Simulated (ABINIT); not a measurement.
# SiC (Moissanite 3C): the gap against temperature, part 2 of 2

How much does zero-point motion change the gap of SiC (Moissanite 3C)?

ABINIT 10.8.3; DFT LDA, scalar-relativistic, plane waves, PseudoDojo norm-conserving pseudopotentials.

So far. Step 8 (Interpolated phonon bands): All branches are real along the path. Step 9 (Sums over the zone): At 300 K the heat capacity has reached 54 % of the Dulong-Petit value. The relaxed cell has a = 4.326 Å (conventional setting).

## Step 12: Electron-phonon self-energy

Fan and Debye-Waller terms are first summed on the solved q mesh alone.

File zpr.abi:

```
# electron-phonon self-energy
optdriver 7
eph_task 4
getwfk_filepath "nscfo_WFK"
getddb_filepath "all_DDB"
getdvdb_filepath "all_DVDB"
getpot_filepath "gso_POT"
eph_stern 1
ddb_ngqpt 4 4 4
eph_ngqpt_fine 4 4 4
eph_intmeth 1
zcut 0.1 eV
tmesh 0.0 100.0 9
gw_qprange 0
symsigma 1
eph_np_pqbks 1 8 1 1 1
dipquad 0
quadquad 0
prtphdos 0
ph_nqpath 0

# basis, mesh and filling
ecut 37.0
ngkpt 24 24 24
nshiftk 1
shiftk 0.0 0.0 0.0
istwfk *1
occopt 1
nband 10
nstep 100
diemac 9.0
prtebands 0
prtgsr 0
useylm 1

# cell and atoms
acell 5.780194036 5.780194036 5.780194036
rprim 
    -0.7071067812 0.0 0.7071067812
    0.0 0.7071067812 0.7071067812
    -0.7071067812 0.7071067812 0.0
ntypat 2
znucl 14 6
natom 2
typat 1 2
xred 
    0.0 0.0 0.0
    0.25 0.25 0.25
pp_dirpath "./pseudo"
pseudos "Si.upf, C.upf"
```

The run is started by

```
> OMP_NUM_THREADS=1 mpirun -n 8 abinit zpr.abi > zpr.log
```

It took 2.8 s on 8 MPI ranks of Arm Neoverse V2, shared host.

Numbers from this step:

```yaml
kohn_sham_gap_on_the_mesh: 1.31 eV
zero_point_shift_of_the_gap: -114 meV
shift_of_the_gap_at_300_k: -130 meV
```

At zero temperature. Terms at the band edges:

```
             edge  k (fractions)  Kohn-Sham level (eV)  Fan (meV)  Debye-Waller (meV)  sum (meV)      Z
      valence top          0 0 0                 7.338      -1381                1457         76  0.934
conduction bottom      0.5 0.5 0                 8.648       -109                  71        -38  1.018
```

Electron-phonon part alone, no thermal expansion. Change of the gap against temperature:

```
temperature (K)  on the mass shell (meV)  linearised quasiparticle (meV)
              0                     -114                            -110
            100                     -114                            -110
            200                     -119                            -114
            300                     -130                            -124
            400                     -144                            -137
            500                     -161                            -152
            600                     -180                            -168
            700                     -200                            -185
            800                     -221                            -201
```

At 0 K, on the mass shell, the valence top moves by +76 meV and the conduction bottom by -38 meV; Fan and Debye-Waller terms largely cancel.

## Step 13: Electron-phonon self-energy

The sum is carried to a 12×12×12 mesh with interpolated potentials, at a broadening of 0.1 eV.

zpr.abi: that of step 12 with these lines changed.

```diff
@@ -9,3 +9,3 @@
 ddb_ngqpt 4 4 4
-eph_ngqpt_fine 4 4 4
+eph_ngqpt_fine 12 12 12
 eph_intmeth 1
```

Wall time 10 s (8 MPI ranks); 79 s of CPU time.

Read from the output:

| Quantity | Value |
| --- | --- |
| zero-point shift of the gap | -126 meV |
| shift of the gap at 300 K | -147 meV |

At zero temperature. Terms at the band edges:

```
             edge  k (fractions)  Kohn-Sham level (eV)  Fan (meV)  Debye-Waller (meV)  sum (meV)      Z
      valence top          0 0 0                 7.338      -1405                1491         86  0.895
conduction bottom      0.5 0.5 0                 8.648       -113                  74        -40  0.961
```

At 0 K, on the mass shell, the valence top moves by +86 meV and the conduction bottom by -40 meV; Fan and Debye-Waller terms largely cancel.

## Step 14: Band edges against temperature

The sum is carried to a 24×24×24 mesh with interpolated potentials, at a broadening of 0.1 eV.

zpr.abi: that of step 13 with these lines changed.

```diff
@@ -9,3 +9,3 @@
 ddb_ngqpt 4 4 4
-eph_ngqpt_fine 12 12 12
+eph_ngqpt_fine 24 24 24
 eph_intmeth 1
```

Elapsed: 40 s, on 8 MPI ranks.

Numbers from this step:

| Quantity | Value |
| --- | --- |
| zero-point shift of the gap | -140 meV |
| shift of the gap at 300 K | -162 meV |

At zero temperature. Terms at the band edges:

```
             edge  k (fractions)  Kohn-Sham level (eV)  Fan (meV)  Debye-Waller (meV)  sum (meV)      Z
      valence top          0 0 0                 7.338      -1401                1495         94  0.879
conduction bottom      0.5 0.5 0                 8.648       -120                  74        -46  0.941
```

At 0 K, on the mass shell, the valence top moves by +94 meV and the conduction bottom by -46 meV; Fan and Debye-Waller terms largely cancel.

## Step 15: Electron-phonon self-energy

On the same mesh the broadening is made smaller; the limit of no broadening needs ever denser meshes.

zpr.abi: that of step 14 with these lines changed.

```diff
@@ -11,3 +11,3 @@
 eph_intmeth 1
-zcut 0.1 eV
+zcut 0.02 eV
 tmesh 0.0 100.0 9
```

The job ended after 41 s (8 MPI ranks).

This step gave:

- zero-point shift of the gap: -149 meV
- shift of the gap at 300 K: -174 meV

At zero temperature. Terms at the band edges:

```
             edge  k (fractions)  Kohn-Sham level (eV)  Fan (meV)  Debye-Waller (meV)  sum (meV)      Z
      valence top          0 0 0                 7.338      -1394                1495        101  0.808
conduction bottom      0.5 0.5 0                 8.648       -121                  74        -48  0.927
```

At 0 K, on the mass shell, the valence top moves by +101 meV and the conduction bottom by -48 meV; Fan and Debye-Waller terms largely cancel.

## Step 16: The sums compared

A converged shift doesn't depend on mesh or broadening.

On the mass shell; meshes finer than the solved one use interpolated potentials. Shifts by mesh:

```
q mesh of the sum  broadening (eV)  shift at 0 K (meV)  shift at 300 K (meV)  CPU time (s)
            4x4x4              0.1                -114                  -130            21
         12x12x12              0.1                -126                  -147          79.5
         24x24x24              0.1                -140                  -162         317.2
         24x24x24             0.02                -149                  -174         325.4
```

## Step 17: Summary of results

| Property | Result |
| --- | --- |
| space group after relaxation | F-43m |
| volume per atom | 10.1 Å³ |
| highest optical zone-centre mode (no LO-TO term) | 798.0 cm⁻¹ |
| highest mode moved by the LO-TO term | 973.7 cm⁻¹ |
| mean high-frequency dielectric constant | 6.88 |
| largest Born charge in size (third of the trace) | 2.72 e |
| mean static dielectric constant | 10.2 |
| q mesh | 4×4×4 |
| lowest mode on the q mesh (acoustic ones at the zone centre apart) | 196.8 cm⁻¹ |
| zero-point energy per atom | 111.4 meV |
| heat capacity at 300 K | 13.4 J/(mol atoms K) |
| vibrational entropy at 300 K | 8.4 J/(mol atoms K) |
| Kohn-Sham gap on the mesh | 1.31 eV |
| zero-point shift of the gap | -149 meV |
| shift of the gap at 300 K | -174 meV |
| imaginary modes on the q mesh | none |

Electron-phonon coupling alone, on the mass shell and without the expansion of the lattice, changes the 1.31 eV Kohn-Sham gap of SiC (Moissanite 3C) by -149 meV at 0 K and by -174 meV at 300 K, in the last sum; the other sums gave -114, -126 and -140 meV at 0 K, so the value is not converged. At the LDA level the optical modes of SiC (Moissanite 3C) at the zone centre (no LO-TO term) lie at 798 cm⁻¹. The base run prints -0.34 GPa, mostly the error of a finite basis; the relaxation, with a smoothed and higher cutoff, had brought the cell to rest. Along the directions run, the highest mode that the macroscopic field moves lies at 974 cm⁻¹. Lattice motion raises the mean dielectric constant from 6.88 to 10.24. The Lyddane-Sachs-Teller relation holds: (ωLO/ωTO)² is 1.49 and ε₀/ε∞ is 1.49. These are harmonic frequencies at zero temperature: anharmonic shifts and linewidths and thermal expansion are left out.

Computed beside measured:

```
                         quantity  measured  LDA PseudoDojo norm-conserving, ABINIT
           lattice constant a (Å)     4.357                          4.326 (-0.7 %)
band gap (gap on the k-mesh) (eV)       2.4                         1.31 (-1.09 eV)
          ε∞ (mean of the tensor)      6.49                           6.88 (+6.0 %)
            Raman mode, TO (cm⁻¹)       796                            798 (+0.3 %)
infrared mode, TO at Gamma (cm⁻¹)     797.5                            798 (+0.1 %)
```

Measured values from arxiv:1210.3244 (2012), pmc:7200658 (2020), arxiv:astro-ph/9903031 (1999) and arxiv:0803.1210 (2008).

Verdict: The lattice constant a is off by -0.7 %: fair agreement. The band gap is off by -1.09 eV. Local and semilocal functionals usually give gaps below the measured ones. The computed gap is read on a k-mesh, which can miss the band edges. Zero-point and thermal motion shift the measured gap. The ε∞ is off by +6.0 %: good agreement. The Raman mode is off by +0.3 %: good agreement. The infrared mode is off by +0.1 %: good agreement. The grades are ours: good and fair within 0.7 and 1.5 % for the lattice constant a, 7 and 18 % for the ε∞, 3 and 7 % for the Raman mode and 3 and 7 % for the infrared mode. Zero-point motion and thermal expansion (measured at up to 300 K) are not in the computed lattice constants, Raman mode and infrared mode. Limits of convergence are named above.

[Host names and launcher messages were left out of these logs when they were recorded.]

[Logs are printed without paths, hosts, clocks, repeated set-up lines and the standing remarks that a program may print on its own settings, such as how far it seeks lower states.]

[Hosts, paths, dates, database ids (printed as entryN), source tags and the programs' standing remarks are cut or masked in the printed files.]
